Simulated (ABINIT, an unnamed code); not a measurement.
# W (Tungsten): heat capacity C_V against temperature, fitted and tested on a withheld row

System: W (Tungsten), 1 W in the cell, space group Im-3m. Cell as run: a = 2.758, b = 2.758, c = 2.758 Å, angles 109.5, 109.5, 109.5°, 1 atoms.

Method: DFT PBE, scalar-relativistic, plane waves, PseudoDojo norm-conserving pseudopotentials (ABINIT 10.8.3). Settings shared by all rows: cutoff 31 Ha, 12×12×12 k-mesh, nonlocal form Legendre, Gaussian occupations, smearing width 0.01 Ha, 4×4×4 q-mesh, DOS mesh 20×20×20. These meshes don't fix the electron-phonon coupling of W (Tungsten): λ on the q mesh runs from 0.24 to 0.38 with the way of summing, weak coupling throughout. λ is 0.26 by tetrahedra on the dense mesh and 0.29 by the unnamed code's sums without a broadening; neither is converged in the meshes. These are harmonic frequencies at zero temperature: anharmonic shifts and linewidths and thermal expansion are left out. Spin-orbit coupling is left out, which can matter for the heavy elements here. The cutoff lies under the value recommended for these files.

Harmonic thermodynamic functions per atom, summed over the density of states scaled to three modes an atom; melting is ignored.

Results; the value marked ? is withheld:

| temperature (K) | heat capacity C_V (J/mol-atom/K) |
| --- | --- |
| 0 | 0.00 |
| 50 | 6.38 |
| 100 | 16.56 |
| 200 | 22.38 |
| 300 | 23.76 |
| 400 | 24.26 |
| 500 | 24.51 |
| 600 | 24.64 |
| 700 | 24.72 |
| 800 | 24.77 |
| 900 | 24.81 |
| 1000 | ? |

Choose a law, fit it, and give the withheld heat capacity C_V (temperature = 1000 K).

**Law.** At high temperature the harmonic heat capacity approaches 3R as C_V = 3R (1 − Θ²/20T² + b/T⁴), a parabola in 1/T², with Θ the second-moment Debye temperature. Only rows above 0.85 × 3R are used. In symbols, C_V = c0 + c1 w + c2 w², w = 10⁴/T², with heat capacity C_V in J/mol-atom/K.

**Fit.** Least squares on 8 rows gives c0 = 24.9434, c1 = -11.0238 and c2 = 3.0853.

```
temperature (K)         w  computed     fit  computed − fit
            200      0.25     22.38  22.380           0.000
            300   0.11111     23.76  23.757           0.003
            400    0.0625     24.26  24.266          -0.006
            500      0.04     24.51  24.507           0.003
            600  0.027778     24.64  24.640           0.000
            700  0.020408     24.72  24.720           0.000
            800  0.015625     24.77  24.772          -0.002
            900  0.012346     24.81  24.808           0.002
```

The intercept, 24.94, stands against 3R = 24.94 J/(mol K). From the linear term, Θ = √(−20 × 10⁴ c1 / c0) = 297 K.

**Prediction.** At temperature = 1000 K, w = 0.01, so the law predicts 24.833 J/mol-atom/K. The computed value is 24.83 J/mol-atom/K, within one unit of its last digit of the prediction. The row lies beyond the fitted rows, so this is an extrapolation. The miss is of the size of the rounding of the printed values.

Wall times in the study that this comes from, which may hold more runs than are used here (ABINIT, PBE, W, 1 atom, k-mesh 12×12×12, cutoff 31 Ha), on shared hosts:

| run | q-mesh | hardware | wall time |
| --- | --- | --- | --- |
| single point | – | 4 MPI ranks of Intel Xeon Platinum 8375C at 2.90GHz (Ice Lake) | 8.8 s |
| phonons by linear response | 4×4×4 | 4 MPI ranks of Intel Xeon Platinum 8375C at 2.90GHz (Ice Lake) | 23 min |
| phonon density of states | 4×4×4 | 1 thread of Intel Xeon Platinum 8375C at 2.90GHz (Ice Lake) | 0.81 s |

Each time is that of one step. Some steps read the files of earlier runs, which need not all be listed here.

[Host names and launcher messages were left out of these logs when they were recorded.]

[Logs are printed without paths, hosts, clocks, repeated set-up lines and the standing remarks that a program may print on its own settings, such as how far it seeks lower states.]

[Hosts, paths, dates, database ids (printed as entryN), source tags and the programs' standing remarks are cut or masked in the printed files.]
